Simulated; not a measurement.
# Si3N4 (P6_3/m): V_Si, q = −1

Wanted: the geometry of V_Si at charge −1 in Si3N4 (P6_3/m), and the states that it brings. We take a cell of 126 host atoms with 1 Si taken out.

Calculated with an electronic-structure code; plane-wave PAW DFT, PBEsol; relaxation and single points of a defect supercell at fixed charge in a uniform background.

### 1. Set-up

The cell holds 125 atoms: 53 Si and 72 N. Cell: a = 13.206 Å, b = 13.206 Å, c = 8.731 Å, α = 90.0°, β = 90.0°, γ = 120.0°. It derives from Si3N4 (space group P6_3/m). Nearest the centre at fractional (0.353, 0.473, 0.583): N61 at 1.73 Å, N112 at 1.74 Å, N70 at 1.74 Å, N66 at 1.74 Å, Si85 at 2.91 Å, Si2 at 2.91 Å, Si55 at 3.00 Å, Si51 at 3.00 Å. The cell carries charge −1.

The host's dielectric constants go in as inputs: (4.29, 4.29, 4.37) for the electrons alone, (8.29, 8.29, 8.25) with the ions, from a response run on this crystal (DFPT, PBEsol) at that run's own cell.

The cell's shortest repeat is 8.7 Å.

The run is spin-polarised, with the moment locked to 3 μB.

### 2. Relaxing the atoms, PBEsol

Random displacements of about 0.05 Å break the site symmetry at the start, so that the relaxation can reach a distorted minimum if there is one. Forces are taken at one point at (¼, ¼, ¼). The cell holds 1 electron more than the neutral one, with a uniform background that keeps it neutral on the whole. The moment is locked at 3 μB to get this spin state; other moments, where tried, are runs of their own.

Contents of qm1_M3.relax/input.yaml:

```yaml
crystal:
  lattice:
    - [11.43668588, 6.60297367, 0.0]
    - [-11.43668588, 6.60297367, 0.0]
    - [0.0, 0.0, 8.73076733]
  atoms:
    - { symbol: Si, position: [0.01950046, 0.80655545, 0.25] }
    - { symbol: Si, position: [0.3528338, 0.47322211, 0.25] }
    - { symbol: Si, position: [0.68616713, 0.13988878, 0.25] }
    - { symbol: Si, position: [0.21294502, 0.01950046, 0.08333333] }
    - { symbol: Si, position: [0.54627835, 0.68616713, 0.08333333] }
    - { symbol: Si, position: [0.87961168, 0.3528338, 0.08333333] }
    - { symbol: Si, position: [0.13988878, 0.45372165, 0.08333333] }
    - { symbol: Si, position: [0.47322211, 0.12038832, 0.08333333] }
    - { symbol: Si, position: [0.80655545, 0.78705498, 0.08333333] }
    - { symbol: Si, position: [0.19344455, 0.21294502, 0.25] }
    - { symbol: Si, position: [0.52677789, 0.87961168, 0.25] }
    - { symbol: Si, position: [0.86011122, 0.54627835, 0.25] }
    - { symbol: Si, position: [0.12038832, 0.6471662, 0.25] }
    - { symbol: Si, position: [0.45372165, 0.31383287, 0.25] }
    - { symbol: Si, position: [0.78705498, 0.98049954, 0.25] }
    - { symbol: Si, position: [0.31383287, 0.86011122, 0.08333333] }
    - { symbol: Si, position: [0.6471662, 0.52677789, 0.08333333] }
    - { symbol: Si, position: [0.98049954, 0.19344455, 0.08333333] }
    - { symbol: "N", position: [0.0, 0.66666667, 0.25] }
    - { symbol: "N", position: [0.33333333, 0.33333333, 0.25] }
    - { symbol: "N", position: [0.66666667, 0.0, 0.25] }
    - { symbol: "N", position: [0.0, 0.33333333, 0.08333333] }
    - { symbol: "N", position: [0.33333333, 0.0, 0.08333333] }
    - { symbol: "N", position: [0.66666667, 0.66666667, 0.08333333] }
    - { symbol: "N", position: [0.21345843, 0.45653274, 0.25] }
    - { symbol: "N", position: [0.54679176, 0.12319941, 0.25] }
    - { symbol: "N", position: [0.8801251, 0.78986608, 0.25] }
    - { symbol: "N", position: [0.09025902, 0.8801251, 0.08333333] }
    - { symbol: "N", position: [0.42359235, 0.54679176, 0.08333333] }
    - { symbol: "N", position: [0.75692569, 0.21345843, 0.08333333] }
    - { symbol: "N", position: [0.12319941, 0.57640765, 0.08333333] }
    - { symbol: "N", position: [0.45653274, 0.24307431, 0.08333333] }
    - { symbol: "N", position: [0.78986608, 0.90974098, 0.08333333] }
    - { symbol: "N", position: [0.21013392, 0.09025902, 0.25] }
    - { symbol: "N", position: [0.54346726, 0.75692569, 0.25] }
    - { symbol: "N", position: [0.87680059, 0.42359235, 0.25] }
    - { symbol: "N", position: [0.1198749, 0.21013392, 0.08333333] }
    - { symbol: "N", position: [0.45320824, 0.87680059, 0.08333333] }
    - { symbol: "N", position: [0.78654157, 0.54346726, 0.08333333] }
    - { symbol: "N", position: [0.24307431, 0.78654157, 0.25] }
    - { symbol: "N", position: [0.57640765, 0.45320824, 0.25] }
    - { symbol: "N", position: [0.90974098, 0.1198749, 0.25] }
    - { symbol: Si, position: [0.01950046, 0.80655545, 0.58333333] }
    - { symbol: Si, position: [0.68616713, 0.13988878, 0.58333333] }
    - { symbol: Si, position: [0.21294502, 0.01950046, 0.41666667] }
    - { symbol: Si, position: [0.54627835, 0.68616713, 0.41666667] }
    - { symbol: Si, position: [0.87961168, 0.3528338, 0.41666667] }
    - { symbol: Si, position: [0.13988878, 0.45372165, 0.41666667] }
    - { symbol: Si, position: [0.47322211, 0.12038832, 0.41666667] }
    - { symbol: Si, position: [0.80655545, 0.78705498, 0.41666667] }
    - { symbol: Si, position: [0.19344455, 0.21294502, 0.58333333] }
    - { symbol: Si, position: [0.52677789, 0.87961168, 0.58333333] }
    - { symbol: Si, position: [0.86011122, 0.54627835, 0.58333333] }
    - { symbol: Si, position: [0.12038832, 0.6471662, 0.58333333] }
    - { symbol: Si, position: [0.45372165, 0.31383287, 0.58333333] }
    - { symbol: Si, position: [0.78705498, 0.98049954, 0.58333333] }
    - { symbol: Si, position: [0.31383287, 0.86011122, 0.41666667] }
    - { symbol: Si, position: [0.6471662, 0.52677789, 0.41666667] }
    - { symbol: Si, position: [0.98049954, 0.19344455, 0.41666667] }
    - { symbol: "N", position: [0.0, 0.66666667, 0.58333333] }
    - { symbol: "N", position: [0.33333333, 0.33333333, 0.58333333] }
    - { symbol: "N", position: [0.66666667, 0.0, 0.58333333] }
    - { symbol: "N", position: [0.0, 0.33333333, 0.41666667] }
    - { symbol: "N", position: [0.33333333, 0.0, 0.41666667] }
    - { symbol: "N", position: [0.66666667, 0.66666667, 0.41666667] }
    - { symbol: "N", position: [0.21345843, 0.45653274, 0.58333333] }
    - { symbol: "N", position: [0.54679176, 0.12319941, 0.58333333] }
    - { symbol: "N", position: [0.8801251, 0.78986608, 0.58333333] }
    - { symbol: "N", position: [0.09025902, 0.8801251, 0.41666667] }
    - { symbol: "N", position: [0.42359235, 0.54679176, 0.41666667] }
    - { symbol: "N", position: [0.75692569, 0.21345843, 0.41666667] }
    - { symbol: "N", position: [0.12319941, 0.57640765, 0.41666667] }
    - { symbol: "N", position: [0.45653274, 0.24307431, 0.41666667] }
    - { symbol: "N", position: [0.78986608, 0.90974098, 0.41666667] }
    - { symbol: "N", position: [0.21013392, 0.09025902, 0.58333333] }
    - { symbol: "N", position: [0.54346726, 0.75692569, 0.58333333] }
    - { symbol: "N", position: [0.87680059, 0.42359235, 0.58333333] }
    - { symbol: "N", position: [0.1198749, 0.21013392, 0.41666667] }
    - { symbol: "N", position: [0.45320824, 0.87680059, 0.41666667] }
    - { symbol: "N", position: [0.78654157, 0.54346726, 0.41666667] }
    - { symbol: "N", position: [0.24307431, 0.78654157, 0.58333333] }
    - { symbol: "N", position: [0.57640765, 0.45320824, 0.58333333] }
    - { symbol: "N", position: [0.90974098, 0.1198749, 0.58333333] }
    - { symbol: Si, position: [0.01950046, 0.80655545, 0.91666667] }
    - { symbol: Si, position: [0.3528338, 0.47322211, 0.91666667] }
    - { symbol: Si, position: [0.68616713, 0.13988878, 0.91666667] }
    - { symbol: Si, position: [0.21294502, 0.01950046, 0.75] }
    - { symbol: Si, position: [0.54627835, 0.68616713, 0.75] }
    - { symbol: Si, position: [0.87961168, 0.3528338, 0.75] }
    - { symbol: Si, position: [0.13988878, 0.45372165, 0.75] }
    - { symbol: Si, position: [0.47322211, 0.12038832, 0.75] }
    - { symbol: Si, position: [0.80655545, 0.78705498, 0.75] }
    - { symbol: Si, position: [0.19344455, 0.21294502, 0.91666667] }
    - { symbol: Si, position: [0.52677789, 0.87961168, 0.91666667] }
    - { symbol: Si, position: [0.86011122, 0.54627835, 0.91666667] }
    - { symbol: Si, position: [0.12038832, 0.6471662, 0.91666667] }
    - { symbol: Si, position: [0.45372165, 0.31383287, 0.91666667] }
    - { symbol: Si, position: [0.78705498, 0.98049954, 0.91666667] }
    - { symbol: Si, position: [0.31383287, 0.86011122, 0.75] }
    - { symbol: Si, position: [0.6471662, 0.52677789, 0.75] }
    - { symbol: Si, position: [0.98049954, 0.19344455, 0.75] }
    - { symbol: "N", position: [0.0, 0.66666667, 0.91666667] }
    - { symbol: "N", position: [0.33333333, 0.33333333, 0.91666667] }
    - { symbol: "N", position: [0.66666667, 0.0, 0.91666667] }
    - { symbol: "N", position: [0.0, 0.33333333, 0.75] }
    - { symbol: "N", position: [0.33333333, 0.0, 0.75] }
    - { symbol: "N", position: [0.66666667, 0.66666667, 0.75] }
    - { symbol: "N", position: [0.21345843, 0.45653274, 0.91666667] }
    - { symbol: "N", position: [0.54679176, 0.12319941, 0.91666667] }
    - { symbol: "N", position: [0.8801251, 0.78986608, 0.91666667] }
    - { symbol: "N", position: [0.09025902, 0.8801251, 0.75] }
    - { symbol: "N", position: [0.42359235, 0.54679176, 0.75] }
    - { symbol: "N", position: [0.75692569, 0.21345843, 0.75] }
    - { symbol: "N", position: [0.12319941, 0.57640765, 0.75] }
    - { symbol: "N", position: [0.45653274, 0.24307431, 0.75] }
    - { symbol: "N", position: [0.78986608, 0.90974098, 0.75] }
    - { symbol: "N", position: [0.21013392, 0.09025902, 0.91666667] }
    - { symbol: "N", position: [0.54346726, 0.75692569, 0.91666667] }
    - { symbol: "N", position: [0.87680059, 0.42359235, 0.91666667] }
    - { symbol: "N", position: [0.1198749, 0.21013392, 0.75] }
    - { symbol: "N", position: [0.45320824, 0.87680059, 0.75] }
    - { symbol: "N", position: [0.78654157, 0.54346726, 0.75] }
    - { symbol: "N", position: [0.24307431, 0.78654157, 0.91666667] }
    - { symbol: "N", position: [0.57640765, 0.45320824, 0.91666667] }
    - { symbol: "N", position: [0.90974098, 0.1198749, 0.91666667] }
  host:
    repeats: [1, 1, 3]
    atoms:
      - { symbol: Si, position: [0.01950046, 0.80655545, 0.75] }
      - { symbol: Si, position: [0.3528338, 0.47322211, 0.75] }
      # ... 40 more atoms of the perfect host
total_charge: -1
basis:
  ecutwfc: 420
  xc_grid: 2
hamiltonian:
  xc: pbesol
  pseudopotentials: { kind: paw, paw: { folder: soft_1 }, xc_functional: pbe }
kpoints:
  mp_grid: { grid: [1, 1, 1], shift: [0.25, 0.25, 0.25] }
magnetization:
  spin_polarized: true
  initial_magnetization: 3
  spin_locking: { lock_magnetization: hard }
scf:
  occupations: { method: fixed }
  max_iter: 100
output:
  forces: true
  charged_corrections:
    epsilon: [4.29, 4.29, 4.37]
    static_epsilon: [8.29, 8.29, 8.25]
    defect_position: [0.352834, 0.473222, 0.583333]
relax:
  f_tol: 0.02
  max_steps: 80
  random_displacement: { amplitude: 0.05, seed: 8739 }
checkpoint:
  write: "../qm1_M3.relax.run"
  compress: false
  write_wavefunctions: true
  write_every: 100000
```

The run is started by

```sh
$ dft run input.yaml --threads 4 --pin off --max-ram 15073MiB --backend cpu --events-out ev --progress --plain --runs-dir out
```

Numbers of over 12 decimals in the logs are rounded to 6 here.

The log of the run:

```text
[... repeated set-up lines and file paths are left out, and long positions are rounded to six places ...]
Engine: dft, aarch64-unknown-linux-gnu
Pseudopotentials: kind: paw
Pseudopotential: Si, paw, valence charge 4, recommended cutoff 420 eV (normal), soft_1/Si.paw
Pseudopotential: N, paw, valence charge 5, recommended cutoff 420 eV (normal), soft_1/N.paw
Functional definition: PBEsol
  exchange = pbesol_x
  correlation = pbesol_c
Crystal: 125 atoms, lattice volume = 1318.628 Å³
Basis set: ecut = 420 eV, 25805 PW (Γ), exchange–correlation on 180×180×120 points (8 copies of the dense FFT grid, shifted against one another)
Bands: 413, of which v1, the nominal top of the filled ones, is band 287 counted from 1 (286 counted from 0)
Symmetry: 1 space group operations
k-points: 1
Non-local potential: Si, projectors of the file, l = 0: 2, l = 1: 2, l = 2: 1
Non-local potential: N, projectors of the file, l = 0: 2, l = 1: 2, l = 2: 1
PAW form: soft (Blöchl's): semilocal exchange-correlation on the pseudo side does not see the compensation charge
PAW frozen core: Si, regenerated for the run's functional, and the local potential with it (the file was generated under x = pbe(κ = 0.804, μ = 0.219515), c = pbe(β = 0.066725))
PAW frozen core: N, regenerated for the run's functional, and the local potential with it (the file was generated under x = pbe(κ = 0.804, μ = 0.219515), c = pbe(β = 0.066725))
PAW one-centre angular grid: Si, 110 points (default); XC on 64 Gauss nodes
PAW one-centre angular grid: N, 110 points (default); XC on 64 Gauss nodes
Initial density: superposition of atomic densities (chi_scale 0.1, normalization cell, long waves kept (reshape's long-wave potential 0.21 eV rms))
Starting moments: Σ|m| = 3 μB on 125 of 125 sites
Initial wavefunctions: pseudopotential atomic-orbital guess
Functional: x = pbesol(κ = 0.804, μ = 0.123457), c = pbesol(β = 0.046)
SCF iter   1: F=—  HF=-60407.883647 eV  |F-HF|=—  |Δ(HF+E_count)|=         —  Δρ=7.35e-2 (↑7.25e-2 ↓7.35e-2)  dr2=2.90e2  dr2_m=1.45e0  M=3.000 μB ∫|m|=3.074 μB  β_m=0.30  ethr=3.10e-3  ⟨swp⟩=6.0  Hψ=3284  notcnv=0  defer=240
preconditioner: auto → Resta (q_TF=auto, 2.374 Å⁻¹)  ε∞=3.6  [insulator: Δε(μ)=0.390 eV  Ē_g=15.194 eV  n_scr=282 (ndim 8)  ℏωp=24.5 eV  f_vac=0.010  ε∞_Penn≈3.6]
spin=Collinear: Resta preconditioning applied to the charge; magnetization (m = ρ↑ − ρ↓) channel mixes plain (no charge-response kernel on spin).
SCF iter   2: F=—  HF=-60339.003967 eV  |F-HF|=—  |Δ(HF+E_count)|=    6.89e1  Δρ=3.90e-2 (↑3.76e-2 ↓3.90e-2)  dr2=7.67e1  dr2_m=6.91e-1  M=3.000 μB ∫|m|=3.052 μB  β_m=0.43  ethr=3.10e-3  ⟨swp⟩=3.0  Hψ=1431  notcnv=0  defer=244
SCF iter   3: F=—  HF=-60321.714757 eV  |F-HF|=—  |Δ(HF+E_count)|=    1.73e1  Δρ=2.75e-2 (↑1.61e-2 ↓2.75e-2)  dr2=2.44e1  dr2_m=1.03e0  M=3.000 μB ∫|m|=3.155 μB  β_m=0.40  ethr=3.10e-3  ⟨swp⟩=3.5  Hψ=1179  notcnv=0  defer=249
SCF iter   4: F=—  HF=-60318.237161 eV  |F-HF|=—  |Δ(HF+E_count)|=    3.48e0  Δρ=1.37e-2 (↑1.07e-2 ↓1.37e-2)  dr2=5.16e0  dr2_m=2.51e-1  M=3.000 μB ∫|m|=3.099 μB  β_m=0.66  ethr=3.10e-3  ⟨swp⟩=2.5  Hψ=1291  notcnv=0  defer=244
SCF iter   5: F=—  HF=-60318.915194 eV  |F-HF|=—  |Δ(HF+E_count)|=   6.78e-1  Δρ=1.91e-2 (↑5.82e-3 ↓1.91e-2)  dr2=1.33e1  dr2_m=7.14e-1  M=3.000 μB ∫|m|=3.223 μB  β_m=0.52  ethr=9.00e-4  ⟨swp⟩=3.5  Hψ=1178  notcnv=0  defer=248  recentre
SCF iter   6: F=—  HF=-60317.710135 eV  |F-HF|=—  |Δ(HF+E_count)|=    1.21e0  Δρ=5.76e-3 (↑1.46e-3 ↓5.76e-3)  dr2=1.07e0  dr2_m=7.64e-2  M=3.000 μB ∫|m|=3.133 μB  β_m=0.61  ethr=9.00e-4  ⟨swp⟩=3.0  Hψ=1161  notcnv=0  defer=249
SCF iter   7: F=—  HF=-60317.675664 eV  |F-HF|=—  |Δ(HF+E_count)|=   3.45e-2  Δρ=1.75e-3 (↑7.21e-4 ↓1.75e-3)  dr2=1.08e-1  dr2_m=7.73e-3  M=3.000 μB ∫|m|=3.131 μB  β_m=0.64  ethr=1.88e-4  ⟨swp⟩=2.0  Hψ=1148  notcnv=0  defer=249
[...]
NSCF: frozen V_eff on 1 k-points
[...]
SCF converged after 2 iterations
Magnetization: 3.0000 μB (288.0000 up, 285.0000 down)
Absolute magnetization: 3.1602 μB (∫|ρ↑−ρ↓|, with the PAW one-centre terms)
Spin contamination: 0.0119 ħ² per cell (⟨S²⟩ above its minimum at these occupations)
Per-site moments (μB) at R_I (Å): [(0.000154779, 0.714694), (0.00158324, 0.688665), (0.000199188, 0.714295), [... 122 left out ...]
Free energy (F): -60322.857275 eV
Harris-Foulkes:  -60322.857275 eV  (|F-HF|=2.82e-9)
Internal energy: -60322.857275 eV  (E = F + TS)
E sigma→0 (E₀):  -60322.857275 eV
Fermi energy:    7.987319 (↑ 7.818286, ↓ 7.987319) eV
--- Per-component energies (eV) ---
  E_band       = 395.016400
  E_kinetic    = 11902.917930
  E_local      = -18388.264880  (includes V_loc(G=0)·N_el)
  E_nonlocal   = 3658.060379
  E_hartree    = 6451.561598
  E_xc         = -7320.040543
  E_vxc        = -8085.903649  (∫ρ·V_xc dr)
  E_paw        = -35296.084918  (= ΣΔE_a)
  E_vpaw       = -1594.983266  (= ΣTr[D̂ρ^β])
  E_aug_tail   = 0.064375  (compensation charges beyond the density's cutoff)
  E_ewald      = -21334.767048
  E_core_change = 3.695832  (= ΣΔE_core)
  E_smearing   = -0.000000  (= −TS)
  E_closure    = -0.000000  (closes the sum)
  E_deformation_potential = -16.087432  (in the stress; not in F)
  Σ components = -60322.857275   (vs F -60322.857275, Δ=0.00e0)
--- Forces (eV/Å), atoms counted from 1 ---
  atom   1  Si     0.00842864     0.00478386     0.00398489
  atom   2  Si     0.00531700    -0.00209403    -0.00784992
  [... 43 atoms left out ...]
  atom  46  Si     0.00618913     0.00597802     0.00943381
  [... 4 atoms left out ...]
  atom  51  Si     0.00340559     0.00440570     0.00412110
  [... 3 atoms left out ...]
  atom  55  Si     0.00548606     0.00435678     0.00413454
  [... 5 atoms left out ...]
  atom  61  N      0.00601499    -0.01199406    -0.01131113
  [... 4 atoms left out ...]
  atom  66  N     -0.00131209     0.00207554    -0.00581394
  [... 3 atoms left out ...]
  atom  70  N      0.00538657    -0.00528180    -0.00936690
  [... 14 atoms left out ...]
  atom  85  Si    -0.00642847     0.00200653     0.00794667
  [... 2 atoms left out ...]
  atom  88  Si    -0.00834827    -0.01693915    -0.00840476
  [... 23 atoms left out ...]
  atom 112  N      0.01090385    -0.00363649     0.00586448
  [... 13 atoms left out ...]
  max |Σ_I F_I| component: 2.44e-5 eV/Å
--- Charged-cell corrections in eV (Makov–Payne, q = -1.000 e, ε = [8.290, 8.290, 8.250]) ---
  F (periodic)     = -60322.857275  (uncorrected; the corrections below are reported, never added to it)
  E_corr1          = +0.218289  (monopole, q²α_M/2ε̄L, of the cell on which ε is isotropic)
  F Makov-Payne    = -60322.638985  (F + E_corr1; no measured alignment; for a localised charge, not one spread in a band: unchecked)
  no potential alignment in this run, which stands beside a crystal: run the host's input off dft write-host-input, and read the two finished runs by dft place-levels (neither reads a slab, a wire or a sheet, whose cell leaves a vacuum)
--- Band table (eV) ---
  k-point 0 ↑: bands = ["-10.0590", "-9.9279", "-9.7747", "-9.4218", [... 405 left out ...] "16.9790", "17.0047", "17.0404", "17.0580"]
  k-point 0 ↓: bands = ["-10.0494", "-9.9209", "-9.7524", "-9.4120", [... 405 left out ...] "16.9950", "17.0191", "17.0586", "17.0736"]
--- Relaxed structure (8 steps of the walk, 7 accepted, 0 SCFs on fresh bases) ---
  F+E_penalty+E_count = -60322.85727464 eV   max|allowed force component| = 1.979e-2 eV/Å
  atoms:
    - { symbol: Si, position: [0.019485, 0.806814, 0.249832] }
    - { symbol: Si, position: [0.351134, 0.472055, 0.254655] }
    [... 43 atoms left out ...]
    - { symbol: Si, position: [0.543471, 0.682546, 0.417500] }
    [... 4 atoms left out ...]
    - { symbol: Si, position: [0.193255, 0.217790, 0.583325] }
    [... 3 atoms left out ...]
    - { symbol: Si, position: [0.457530, 0.317777, 0.583202] }
    [... 5 atoms left out ...]
    - { symbol: N, position: [0.334928, 0.330645, 0.584300] }
    [... 4 atoms left out ...]
    - { symbol: N, position: [0.201353, 0.442193, 0.583253] }
    [... 3 atoms left out ...]
    - { symbol: N, position: [0.426918, 0.547376, 0.407967] }
    [... 14 atoms left out ...]
    - { symbol: Si, position: [0.351071, 0.471968, 0.911939] }
    [... 2 atoms left out ...]
    - { symbol: Si, position: [0.543690, 0.682726, 0.748900] }
    [... 23 atoms left out ...]
    - { symbol: N, position: [0.426879, 0.547660, 0.758828] }
    [... 13 atoms left out ...]
```

Wall time 8.7 min (4 threads of Arm Neoverse V2, shared host); peak memory 5.5 GiB.

Step by step:

| step | energy less that of the first step (eV) | largest force component (eV/Å) |
| --- | --- | --- |
| 1 | 0.0000 | 3.2245 |
| 2 | -3.1978 | 2.1774 |
| 3 | -5.1219 | 0.3887 |
| 4 | -5.1202 | 0.3822 |
| 5 | -5.1618 | 0.1037 |
| 6 | -5.1637 | 0.0956 |
| 7 | -5.1668 | 0.0198 |
| 8 | -5.1668 | 0.0198 |

Relaxation step 4 was tried and not accepted.

The atoms that moved most (Å, from the sites as typed, ahead of the random displacement, the mean shift of all atoms taken out):

| atom | dx | dy | dz | length |
| --- | --- | --- | --- | --- |
| N66 | 0.027 | -0.173 | 0.000 | 0.175 |
| N112 | 0.029 | 0.029 | 0.078 | 0.088 |
| N70 | 0.032 | 0.027 | -0.075 | 0.086 |
| N82 | 0.061 | 0.039 | 0.000 | 0.072 |
| Si51 | -0.057 | 0.032 | 0.001 | 0.065 |
| Si5 | 0.001 | -0.053 | 0.000 | 0.053 |
| Si55 | -0.001 | 0.053 | 0.000 | 0.053 |
| N61 | 0.050 | -0.006 | 0.009 | 0.051 |

The largest force component ends at 0.0198 eV/Å, within the tolerance of 0.02 eV/Å. The energy fell by 5.17 eV, counted from the randomly displaced start.

Neighbours of the ideal centre at the end:

| atom | distance (Å) |
| --- | --- |
| N61 | 1.777 |
| N70 | 1.817 |
| N112 | 1.819 |
| N66 | 1.830 |
| Si85 | 2.869 |
| Si2 | 2.870 |
| Si51 | 2.951 |
| Si55 | 2.994 |
| Si46 | 3.019 |
| Si88 | 3.021 |
| Si90 | 3.042 |
| Si48 | 3.043 |

(Part 1 of 2 ends here.)

[Logs are printed without paths, hosts, clocks, repeated set-up lines and the standing remarks that a program may print on its own settings, such as how far it seeks lower states.]

[Hosts, paths, dates, database ids (printed as entryN), source tags and the programs' standing remarks are cut or masked in the printed files.]

[A defect's name tells the site on which it was built; relaxed atoms can leave that site.]

[For some hosts the program warned that the k-mesh of the response run may be too coarse for force constants and the static dielectric constant; such warnings are not shown here.]
